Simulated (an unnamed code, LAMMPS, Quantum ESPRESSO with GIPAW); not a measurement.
# P4Si3Ca2Na4O20: from melt to NMR spectrum, part 3 of 3

LAMMPS, the unnamed code and Quantum ESPRESSO with GIPAW; PBE.

So far. Step 3 (Field gradients): The largest coupling is 8.7 MHz, on O15 (bridging P-O-Si).

**5. Shieldings**

Level of this step: DFT, PBE, plane-wave PAW (pslibrary 1.0.0 recipes), scalar-relativistic, GIPAW shieldings (Quantum ESPRESSO with GIPAW).

A weak, long-wave magnetic field induces currents, and the field that they make at each nucleus is its shielding.

nmr.in

```
&inputgipaw
  job = 'nmr'
  prefix = 'x'
  tmp_dir = './tmp/'
  restart_mode = 'from_scratch'
  verbosity = 'low'
  q_gipaw = 0.01
  spline_ps = .true.
  conv_threshold = 1.0d-12
  use_nmr_macroscopic_shape = .false.
  pawproj(1) = .true.
  pawproj(2) = .true.
  pawproj(3) = .true.
  pawproj(4) = .true.
  pawproj(5) = .true.
/
```

Command:

```console
mpirun -np 4 gipaw.x -in nmr.in > nmr.out
```

The program printed:

```text
[banner, memory and clock lines left out]
[a note of our patched build left out]

     Parallelizing q-star over 1 images

     IMPORTANT: XC functional enforced from input :
     Exchange-correlation= PBE
                           (   1   4   3   4   0   0   0)
     Any further DFT definition will be discarded
     Please, verify this is what you really want

     Check: negative core charge=   -0.000001
[...]
projs nearly linearly dependent: l=0  n1,n2= 1, 2  s=  0.99170024
[...]
alpha_pv=     98.9695 eV

     spline_ps is .false., expect some extrapolation errors

     q-space interpolation up to    84.00 Rydberg

     GIPAW job: nmr
     NMR macroscopic correction: no
[...]
Computing the magnetic susceptibility     isolve=0    ethr=  0.1000E-11
     Starting from scratch
     k-point #    1 of     4      pool #  1
[...]
End of magnetic susceptibility calculation

     f-sum rule (1st term):
          -189.8951          0.0003          0.0170
             0.0014       -189.8847          0.0045
             0.0167          0.0043       -189.8725

     f-sum rule (2nd term):
            -5.7565          0.0006         -0.0175
            -0.0007         -5.7437         -0.0043
            -0.0172         -0.0043         -5.7769

     f-sum rule (should be  -195.6387):
          -195.6517          0.0009         -0.0004
             0.0006       -195.6285          0.0003
            -0.0005          0.0000       -195.6494

[... susceptibilities left out ...]
     Contributions to the NMR chemical shifts: -------------------------------

     Macroscopic shape contribution in ppm:                    0.00
             0.0000          0.0000          0.0000
             0.0000          0.0000          0.0000
             0.0000          0.0000          0.0000

     Core contribution in ppm:

     Atom  1  P   pos: (  0.678885  0.766182  0.795084)  core sigma:         908.79
     Atom  2  P   pos: (  0.509421  0.315514  0.483733)  core sigma:         908.79
     Atom  3  P   pos: (  0.923895  0.721922  0.132612)  core sigma:         908.79
     Atom  4  P   pos: (  0.310971  0.029683  0.443510)  core sigma:         908.79
     Atom  5  Si  pos: (  0.333414  0.730251  0.767408)  core sigma:         837.79
     Atom  6  Si  pos: (  0.103130  0.144730 -0.013589)  core sigma:         837.79
     Atom  7  Si  pos: ( -0.025133  0.362406  0.227861)  core sigma:         837.79
     Atom  8  Ca  pos: (  0.900651  0.107036  0.493261)  core sigma:        1265.05
     Atom  9  Ca  pos: (  0.738723  0.348207  0.786520)  core sigma:        1265.05
     Atom 10  Na  pos: (  0.612068  0.648048  0.408847)  core sigma:         377.27
     Atom 11  Na  pos: (  0.158262  0.399964  0.616853)  core sigma:         377.27
     Atom 12  Na  pos: (  0.309482  0.510975  0.140114)  core sigma:         377.27
     Atom 13  Na  pos: (  0.614104  0.165439  0.198404)  core sigma:         377.27
     Atom 14  O   pos: (  0.152139  0.838276  0.429102)  core sigma:         271.07
     Atom 15  O   pos: (  0.018791 -0.005297  0.084526)  core sigma:         271.07
     Atom 16  O   pos: ( -0.019919  0.200632  0.758113)  core sigma:         271.07
     Atom 17  O   pos: (  0.426437  0.822440  0.296223)  core sigma:         271.07
     Atom 18  O   pos: (  0.811185  0.662477 -0.007577)  core sigma:         271.07
[...]
Atom 33  O   pos: (  0.742269  0.728968  0.633753)  core sigma:         271.07

     Bare contribution in ppm:

     Atom  1  P   pos: (  0.678885  0.766182  0.795084)  bare sigma:         -39.40
[...]
Atom  2  P   pos: (  0.509421  0.315514  0.483733)  bare sigma:         -40.12
[...]
Atom  3  P   pos: (  0.923895  0.721922  0.132612)  bare sigma:         -38.89
[...]
Atom  4  P   pos: (  0.310971  0.029683  0.443510)  bare sigma:         -39.12
[...]
Atom  9  Ca  pos: (  0.738723  0.348207  0.786520)  Total sigma:        1096.64
[...]
Ca      9    anisotropy:    147.73    eta:    0.6430
[...]
Atom 10  Na  pos: (  0.612068  0.648048  0.408847)  Total sigma:         549.46
[...]
Na     10    anisotropy:     21.99    eta:    0.8345
[...]
Atom 11  Na  pos: (  0.158262  0.399964  0.616853)  Total sigma:         550.75
[...]
Na     11    anisotropy:     42.38    eta:    0.0692
[...]
Atom 12  Na  pos: (  0.309482  0.510975  0.140114)  Total sigma:         559.27
[...]
Na     12    anisotropy:     40.17    eta:    0.3157
[...]
Atom 13  Na  pos: (  0.614104  0.165439  0.198404)  Total sigma:         544.90
[...]
Na     13    anisotropy:     22.44    eta:    0.6781
[...]
Atom 14  O   pos: (  0.152139  0.838276  0.429102)  Total sigma:         122.12
[...]
O      14    anisotropy:    132.83    eta:    0.0551
[...]
Atom 15  O   pos: (  0.018791 -0.005297  0.084526)  Total sigma:         167.18
[...]
O      15    anisotropy:     90.85    eta:    0.0247
[...]
Atom 16  O   pos: ( -0.019919  0.200632  0.758113)  Total sigma:         135.88
[...]
O      16    anisotropy:    -79.11    eta:    0.5963
[...]
Atom 17  O   pos: (  0.426437  0.822440  0.296223)  Total sigma:         171.93
[...]
O      17    anisotropy:     81.09    eta:    0.1319
[...]
Atom 18  O   pos: (  0.811185  0.662477 -0.007577)  Total sigma:         109.90
[...]
O      18    anisotropy:     95.97    eta:    0.1374
[...]
Atom 19  O   pos: (  0.648453  0.200679  0.476908)  Total sigma:         125.16
[...]
O      19    anisotropy:    115.86    eta:    0.1619
[...]
Atom 20  O   pos: (  0.678138  0.935114  0.848798)  Total sigma:         127.49
[...]
O      20    anisotropy:    104.05    eta:    0.0715
[...]
Atom 21  O   pos: (  0.515364  0.690581  0.842514)  Total sigma:         143.47
[...]
O      21    anisotropy:     94.47    eta:    0.1656
[...]
Atom 22  O   pos: ( -0.011807  0.329625  0.411537)  Total sigma:         160.28
[...]
O      22    anisotropy:     98.89    eta:    0.6176
[...]
Atom 23  O   pos: (  0.343742  0.210082  0.500136)  Total sigma:         113.07
[...]
O      23    anisotropy:    102.65    eta:    0.1050
[...]
Atom 24  O   pos: (  0.255131  0.067290  0.846864)  Total sigma:         197.66
[...]
O      24    anisotropy:     67.37    eta:    0.2804
[...]
Atom 25  O   pos: (  0.392067  0.762937  0.582169)  Total sigma:         143.27
[...]
O      25    anisotropy:    101.81    eta:    0.1179
[...]
Atom 26  O   pos: (  0.222444  0.586595  0.800929)  Total sigma:         211.18
[...]
O      26    anisotropy:     68.34    eta:    0.0771
[...]
Atom 27  O   pos: (  0.517172  0.413889  0.633866)  Total sigma:         112.06
[...]
O      27    anisotropy:     47.33    eta:    0.7301
[...]
Atom 28  O   pos: (  0.824818  0.785095  0.265468)  Total sigma:         147.25
[...]
O      28    anisotropy:     79.54    eta:    0.2454
[...]
Atom 29  O   pos: (  0.126043  0.281634  0.122613)  Total sigma:         188.89
[...]
O      29    anisotropy:     55.24    eta:    0.3823
[...]
Atom 30  O   pos: (  0.485993  0.409739  0.332064)  Total sigma:         159.11
[...]
O      30    anisotropy:     81.30    eta:    0.3132
[...]
Atom 31  O   pos: (  0.811225  0.348030  0.121727)  Total sigma:         118.06
[...]
O      31    anisotropy:    133.77    eta:    0.3443
[...]
Atom 32  O   pos: (  0.025442  0.560510  0.195240)  Total sigma:         156.04
[...]
O      32    anisotropy:     86.49    eta:    0.1752
[...]
Atom 33  O   pos: (  0.742269  0.728968  0.633753)  Total sigma:         145.39
[...]
O      33    anisotropy:     67.23    eta:    0.2890
[...]
```

Hardware: 4 MPI ranks of Intel Xeon 6975P-C (Granite Rapids), shared host.

This build of gipaw.x prints that it isn't audited and that its numbers are no references by themselves.

The f-sum rule, a check on cutoff and mesh, is missed by at most 0.013 electrons on its diagonal, or 3.9e-4 an atom.

**6. Sites, surroundings and shifts**

To read the numbers as a spectroscopist would, each atom is sorted by its first and second neighbours.

Reference lines, from the same functional and files: 29Si: δ = (307.6 − σ) / 1.246, zero at TMS, fitted to 11 measured sites in Al2Si2O5(OH)4, Al2SiO5, BaSiO3, Li2Si2O5, LiAlSi2O6, Mg3Si4O10(OH)2, Na2Si2O5, SiO2 and SrLi2SiO4 and others, with a scatter of 1.4 ppm (standard error over the points kept); 31P: δ = (280.8 − σ) / 1.327, zero at 85 % H3PO4, fitted to 6 measured sites in AlPO4, BPO4, CaHPO4·2H2O, GaPO4, Li3PO4 and NH4H2PO4, with a scatter of 0.93 ppm (standard error over the points kept); 23Na: δ = (558.5 − σ) / 1.367, zero at aqueous Na+, fitted to 5 measured sites in Na2S, Na2Si2O5, NaCl, NaF and NaOH, with a scatter of 2.9 ppm (standard error over the points kept). Those crystals were relaxed in atoms and cell by the unnamed code on the PAW set used for this model (soft_1). The σ that goes into the lines is σ_iso plus the shape term of a spherical sample, 7.2 ppm here. No line is used for 43Ca: fewer than four measured compounds were at hand. The silicon line rests on four-coordinate oxides alone. Of the shifts, some of 31P (fitted from -29.55 to 10.8 ppm) and all of 23Na (fitted from 7.17 to 49.8 ppm) lie beyond the fitted range, where the error can exceed the scatter.

The shieldings hold no macroscopic shape term. Neighbours count within bond cut-offs, each next neighbour once, also across a shared edge; Qn counts bridges to any network cation, and angles are those at anions between two network cations; modifiers count anions within a fixed reach (Li 2.6, Na and Ca 3.0, Sr 3.2, Ba 3.4, K 3.45 Å to O), and bonds to H stay out of an anion's mean; (×n) marks like atoms. Qn is a tetrahedron with n bridging anions; a number in brackets is a coordination number. C_Q is for 23Na, 17O and 43Ca.

```
atom       surroundings          further  mean bond (Å)  bridge angle (°)  σ_iso (ppm)  span (ppm)  δ_iso (ppm)  C_Q (MHz)   η_Q
  P1                 Q2   next 1 P, 1 Si          1.564               128        292.1       228.3        -14.0          -     -
  P2                 Q1         next 1 P          1.566               128        278.2       168.4         -3.5          -     -
  P3                 Q3   next 1 P, 2 Si          1.551               142        313.6       173.5        -30.2          -     -
  P4                 Q2   next 1 P, 1 Si          1.560               132        296.9       229.4        -17.6          -     -
 Si5                 Q3   next 2 P, 1 Si          1.655               133        417.2       178.3        -93.8          -     -
 Si6                 Q3   next 1 P, 2 Si          1.650               142        421.5       119.4        -97.2          -     -
 Si7                 Q2   next 1 P, 1 Si          1.663               128        408.4       187.6        -86.7          -     -
 Ca8              Ca[6]                -          2.384                 -         1093          41            -       3.26  0.53
 Ca9              Ca[5]                -          2.411                 -         1097         179            -       5.83  0.26
Na10              Na[6]                -          2.496                 -        549.5        28.1          1.3      -2.21  0.73
Na11              Na[4]                -          2.417                 -        550.7        43.4          0.4      -5.61  0.18
Na12              Na[4]                -          2.434                 -        559.3        44.4         -5.9      -4.61  0.32
Na13              Na[6]                -          2.454                 -        544.9        27.5          4.7       3.18  0.65
 O14   non-bridging P-O        near 1 Ca          1.502                 -        122.1       135.3            -      -5.49  0.12
 O15    bridging P-O-Si                -          1.610               167        167.2        91.6            -      -8.68  0.10
 O16  non-bridging Si-O  near 2 Ca, 1 Na          1.614                 -        135.9        94.8            -      -3.60  0.16
 O17   non-bridging P-O        near 2 Na          1.509                 -        171.9        84.7            -      -5.35  0.16
 O18     bridging P-O-P        near 1 Ca          1.635               127        109.9       100.4            -      -8.17  0.70
 O19   non-bridging P-O  near 1 Ca, 1 Na          1.533                 -        125.2       122.1            -      -5.41  0.22
 O20   non-bridging P-O  near 1 Ca, 1 Na          1.506                 -        127.5       106.5            -      -5.50  0.23
 O21    bridging P-O-Si                -          1.644               128        143.5        99.7            -      -7.30  0.50
 O22  non-bridging Si-O  near 1 Ca, 1 Na          1.589                 -        160.3       119.2            -      -3.28  0.46
 O23     bridging P-O-P        near 1 Na          1.652               128        113.1       106.2            -      -8.30  0.60
 O24   bridging Si-O-Si                -          1.659               135        197.7        73.7            -      -6.22  0.30
 O25    bridging P-O-Si        near 1 Na          1.637               135        143.3       105.8            -      -7.11  0.34
 O26  non-bridging Si-O        near 2 Na          1.568                 -        211.2        70.1            -      -2.98  0.80
 O27   non-bridging P-O  near 1 Ca, 1 Na          1.526                 -        112.1        58.9            -      -5.07  0.23
 O28   non-bridging P-O  near 1 Ca, 2 Na          1.507                 -        147.3        86.0            -      -5.49  0.05
 O29   bridging Si-O-Si        near 1 Na          1.681               124        188.9        62.3            -      -5.60  0.63
 O30   non-bridging P-O        near 3 Na          1.530                 -        159.1        89.8            -      -5.45  0.14
 O31  non-bridging Si-O  near 1 Ca, 1 Na          1.594                 -        118.1       149.1            -      -3.23  0.10
 O32    bridging P-O-Si        near 1 Na          1.655               132        156.0        91.5            -      -7.45  0.45
 O33   non-bridging P-O  near 1 Ca, 1 Na          1.506                 -        145.4        73.7            -      -5.56  0.23
```

Gathered by surroundings (P_Q = |C_Q| (1 + η²/3)^½):

```
nucleus       surroundings  atoms  scale  mean (ppm)     range (ppm)  mean P_Q (MHz)
   29Si                 Q2      1  δ_iso       -86.7               -               -
   29Si                 Q3      2  δ_iso       -95.5  -97.2 to -93.8               -
    31P                 Q1      1  δ_iso        -3.5               -               -
    31P                 Q2      2  δ_iso       -15.8  -17.6 to -14.0               -
    31P                 Q3      1  δ_iso       -30.2               -               -
   23Na              Na[6]      2  δ_iso         3.0      1.3 to 4.7            2.90
   23Na              Na[4]      2  δ_iso        -2.7     -5.9 to 0.4            5.16
    17O     bridging P-O-P      2  σ_iso       111.5  109.9 to 113.1            8.79
    17O   non-bridging P-O      8  σ_iso       138.8  112.1 to 171.9            5.45
    17O    bridging P-O-Si      4  σ_iso       152.5  143.3 to 167.2            7.81
    17O  non-bridging Si-O      4  σ_iso       156.3  118.1 to 211.2            3.38
    17O   bridging Si-O-Si      2  σ_iso       193.3  188.9 to 197.7            6.13
   43Ca              Ca[6]      1  σ_iso        1093               -            3.41
   43Ca              Ca[5]      1  σ_iso        1097               -            5.90
```

Simulated spectrum: 29Si MAS at 12.5 kHz, 14.1 T (119.4 MHz), lines broadened by 4 ppm; rigid lattice, with dipolar and J couplings left out.

δ (ppm), intensity and a bar:
```
     42.8       0.00 
     35.1       0.00 
     27.4       0.00 
     19.6       0.03 #
     11.9       0.04 #
     10.6       0.05 ##
      4.2       0.00 
     -3.5       0.00 
    -11.2       0.00 
    -19.0       0.00 
    -26.7       0.00 
    -34.4       0.00 
    -42.1       0.00 
    -49.8       0.00 
    -57.5       0.00 
    -65.3       0.00 
    -73.0       0.01 
    -80.7       0.03 #
    -86.5       0.79 ########################
    -88.4       0.51 ###############
    -96.1       1.00 ##############################
   -103.9       0.03 #
   -111.6       0.01 
   -119.3       0.00 
   -127.0       0.00 
   -134.7       0.00 
   -142.5       0.00 
   -150.2       0.00 
   -157.9       0.00 
   -165.6       0.00 
   -173.3       0.00 
   -181.0       0.00 
   -188.8       0.01 
   -196.5       0.02 #
   -204.2       0.01 
   -211.9       0.00 
   -219.6       0.00 
   -226.7       0.00
```

Well-separated maxima, weaker and overlapping ones left out (ppm: height): 10.6: 0.05, -86.5: 0.79, -96.1: 1.00. Spinning sidebands lie 105 ppm apart.

Simulated spectrum: 31P MAS at 30 kHz, 11.7 T (201.8 MHz), lines broadened by 2 ppm; rigid lattice, with dipolar and J couplings left out.

| δ (ppm) | intensity |
| --- | --- |
| 166 | 0.00 |
| 156 | 0.00 |
| 145 | 0.02 |
| 135 | 0.03 |
| 124 | 0.00 |
| 113 | 0.00 |
| 103 | 0.00 |
| 93 | 0.00 |
| 82 | 0.00 |
| 72 | 0.00 |
| 61 | 0.00 |
| 51 | 0.00 |
| 40 | 0.00 |
| 30 | 0.00 |
| 20 | 0.00 |
| 9 | 0.00 |
| -1 | 0.08 |
| -3 | 0.99 |
| -12 | 0.09 |
| -14 | 1.00 |
| -17 | 0.96 |
| -22 | 0.02 |
| -30 | 0.98 |
| -33 | 0.04 |
| -43 | 0.00 |
| -53 | 0.00 |
| -64 | 0.00 |
| -74 | 0.00 |
| -85 | 0.00 |
| -96 | 0.00 |
| -106 | 0.00 |
| -117 | 0.00 |
| -127 | 0.00 |
| -137 | 0.00 |
| -148 | 0.00 |
| -158 | 0.00 |
| -169 | 0.00 |
| -179 | 0.02 |
| -190 | 0.00 |
| -200 | 0.00 |

Well-separated maxima, weaker and overlapping ones left out (ppm: height): -3: 0.99, -14: 1.00, -17: 0.96, -30: 0.98. Spinning sidebands lie 149 ppm apart.

Simulated spectrum: 23Na fast MAS, 9.4 T (105.9 MHz), central transition to second order, lines broadened by 7.5 ppm; rigid lattice, with dipolar and J couplings and satellite transitions left out.

```
δ (ppm)  intensity
   40.8       0.00
   33.6       0.00
   26.3       0.00
   19.0       0.01
   11.8       0.02
    4.5       0.13
   -2.8       0.53
  -10.1       0.91
  -13.7       1.00
  -17.3       0.93
  -24.6       0.77
  -31.9       0.58
  -39.1       0.47
  -46.4       0.34
  -53.7       0.27
  -60.9       0.24
  -68.2       0.25
  -75.5       0.26
  -82.8       0.20
  -90.0       0.17
  -97.3       0.15
 -104.6       0.16
 -111.8       0.11
 -119.1       0.06
 -126.4       0.03
 -133.6       0.02
 -140.9       0.01
 -148.2       0.01
 -155.5       0.01
 -162.7       0.01
 -170.0       0.01
 -177.3       0.00
 -184.5       0.00
 -191.8       0.00
 -199.1       0.00
 -206.3       0.00
 -213.0       0.00
```

Well-separated maxima, weaker and overlapping ones left out (ppm: height): -13.7: 1.00.

**7. Beside measured glasses**

The compositions differ from the model's, so these are comparisons of like units and no test of the model as a whole.

| nucleus | unit | quantity | model, mean | atoms | measured | in | source |
| --- | --- | --- | --- | --- | --- | --- | --- |
| 29Si | Q2 | δ_iso | -86.7 ppm | 1 | -83 ppm | CaO–SiO2−(P2O5) glasses | “Local structures of mesoporous bioactive glasses and their surface alterations in vitro: inferences from solid-state nuclear magnetic resonance” (2012; pmc:3270387), quoting earlier work |
| 29Si | Q3 | δ_iso | -95.5 ppm | 2 | -90 ppm | CaO–SiO2−(P2O5) glasses | “Local structures of mesoporous bioactive glasses and their surface alterations in vitro: inferences from solid-state nuclear magnetic resonance” (2012; pmc:3270387), quoting earlier work |

**8. Outcome**

* non-bridging anions per network cation: 1.71
* 29Si in Q2: 1 atom, mean δ_iso -86.7 ppm
* 29Si in Q3: 2 atoms, mean δ_iso -95.5 ppm
* 31P in Q1: 1 atom, mean δ_iso -3.5 ppm
* 31P in Q2: 2 atoms, mean δ_iso -15.8 ppm
* 31P in Q3: 1 atom, mean δ_iso -30.2 ppm
* 23Na, Na with 6 neighbours: 2 atoms, mean δ_iso 3.0 ppm, mean P_Q 2.90 MHz
* 23Na, Na with 4 neighbours: 2 atoms, mean δ_iso -2.7 ppm, mean P_Q 5.16 MHz
* 17O, bridging P-O-P: 2 atoms, mean σ_iso 111.5 ppm, mean P_Q 8.79 MHz
* 17O, non-bridging P-O: 8 atoms, mean σ_iso 138.8 ppm, mean P_Q 5.45 MHz
* 17O, bridging P-O-Si: 4 atoms, mean σ_iso 152.5 ppm, mean P_Q 7.81 MHz
* 17O, non-bridging Si-O: 4 atoms, mean σ_iso 156.3 ppm, mean P_Q 3.38 MHz
* 17O, bridging Si-O-Si: 2 atoms, mean σ_iso 193.3 ppm, mean P_Q 6.13 MHz
* 43Ca, Ca with 6 neighbours: 1 atom, mean σ_iso 1093 ppm, mean P_Q 3.41 MHz
* 43Ca, Ca with 5 neighbours: 1 atom, mean σ_iso 1097 ppm, mean P_Q 5.90 MHz

What this shows: The 33 atoms fall into 14 classes of surroundings; 29Si covers δ_iso -97.2 to -86.7 ppm over Q2 and Q3. The mean 29Si shift falls with the number of bridging anions, by 9 ppm per bridge from Q2 to Q3, the order on which Qn assignments rest, though with so few atoms angles weigh in as well. The mean 31P shift falls with the number of bridging anions, by 12 to 14 ppm per bridge from Q1 to Q3, the order on which Qn assignments rest, though with so few atoms angles weigh in as well. Non-bridging oxygens have smaller couplings than bridging ones (mean P_Q 4.8 against 7.6 MHz), as their bonds to the modifiers are more ionic. The cell grew by 4.7 % in volume. Of the shifts compared, 29Si in Q3 lies farthest from the measured value, by 5.5 ppm, and 29Si in Q2 nearest, by 3.7 ppm. The shares of structural units belong to this one small cell, cooled at 20 K/ps, and are not those of a real glass; strain and the lack of motion tend to raise C_Q of tetrahedral and modifier sites. In tests on four oxide crystals this set-up gave field gradients 4 to 9 % above those of a second PAW code at oxygen, and 6 % below at Al in corundum. Semilocal functionals place the empty d states of Ca too low, which deshields neighbouring O and F too much. The k mesh (2×2×2, shifted) is coarse and was not converged for this cell.

[Banner, clock, file and message-heading lines were taken out of the pw.x and gipaw.x logs.]

[Logs are printed without paths, hosts, clocks, repeated set-up lines and the standing remarks that a program may print on its own settings, such as how far it seeks lower states.]

[Hosts, paths, dates, database ids (printed as entryN), source tags and the programs' standing remarks are cut or masked in the printed files.]

[Where a shifted k mesh is named, it is that of the shielding runs; field gradients and relaxations by the unnamed code can have run on the unshifted mesh.]

[This study's Quantum ESPRESSO runs used a patched development version (8.0dev).]
